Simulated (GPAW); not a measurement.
# Calculated records

**How the form of the self-energy moves the gap of MoSe2 (R3m)**

It takes space group R3m (No. 160, trigonal). Conventional cell: a = 3.320 Å, b = 3.320 Å, c = 20.579 Å, α = 90.00°, β = 90.00°, γ = 120.00°. Mo has 6 Se at 2.53 Å nearest. Nearest to Se lie 3 Mo at 2.53 Å. Nearest to Se lie 3 Mo at 2.53 Å. Farther neighbours and most contacts between anions are not listed.

| Item | Value |
| --- | --- |
| method | DFT, LDA, plane waves, PAW (and 3 further levels or steps) |
| program | GPAW 26.7.0 |
| settings of one run | cutoff 450 eV, GPAW PAW setups 1.2.1 data release, 4×4×4 k-mesh, nbands 158 |
| cost | 6 runs, 10 min in all on 4 MPI ranks of Arm Neoverse V1, shared host (the runs of this entry) |
| notes | The cell and positions are those that the Materials Project relaxed with its own functionals (PBE, PBE+U or r2SCAN), kept fixed. Limits: no spin-orbit coupling. Bands and cutoff are finite, so the gap is not at the basis limit. The miss can reach some tenths of an eV and take either sign; the mesh is an error of its own. |
| G0W0, Godby-Needs plasmon pole | 1.713 eV |
| one-shot HSE06 | 1.848 eV |
| G0W0, extrapolated in the cutoff | 1.781 eV |
| one-shot Hartree-Fock | 5.998 eV |
| G0W0, full frequency, Hilbert transform | 1.686 eV |
| known limits | not at the basis limit; no spin-orbit coupling |

One-shot HSE06: +0.134 eV against G0W0, Godby-Needs plasmon pole. G0W0, extrapolated in the cutoff: +0.067 eV against G0W0, Godby-Needs plasmon pole, at other bands or cutoff, so not like for like.

[Runs of the session that timed out or met a known fault of the program may be left out.]

[Hosts, paths, dates, database ids (printed as entryN), source tags and the programs' standing remarks are cut or masked in the printed files.]
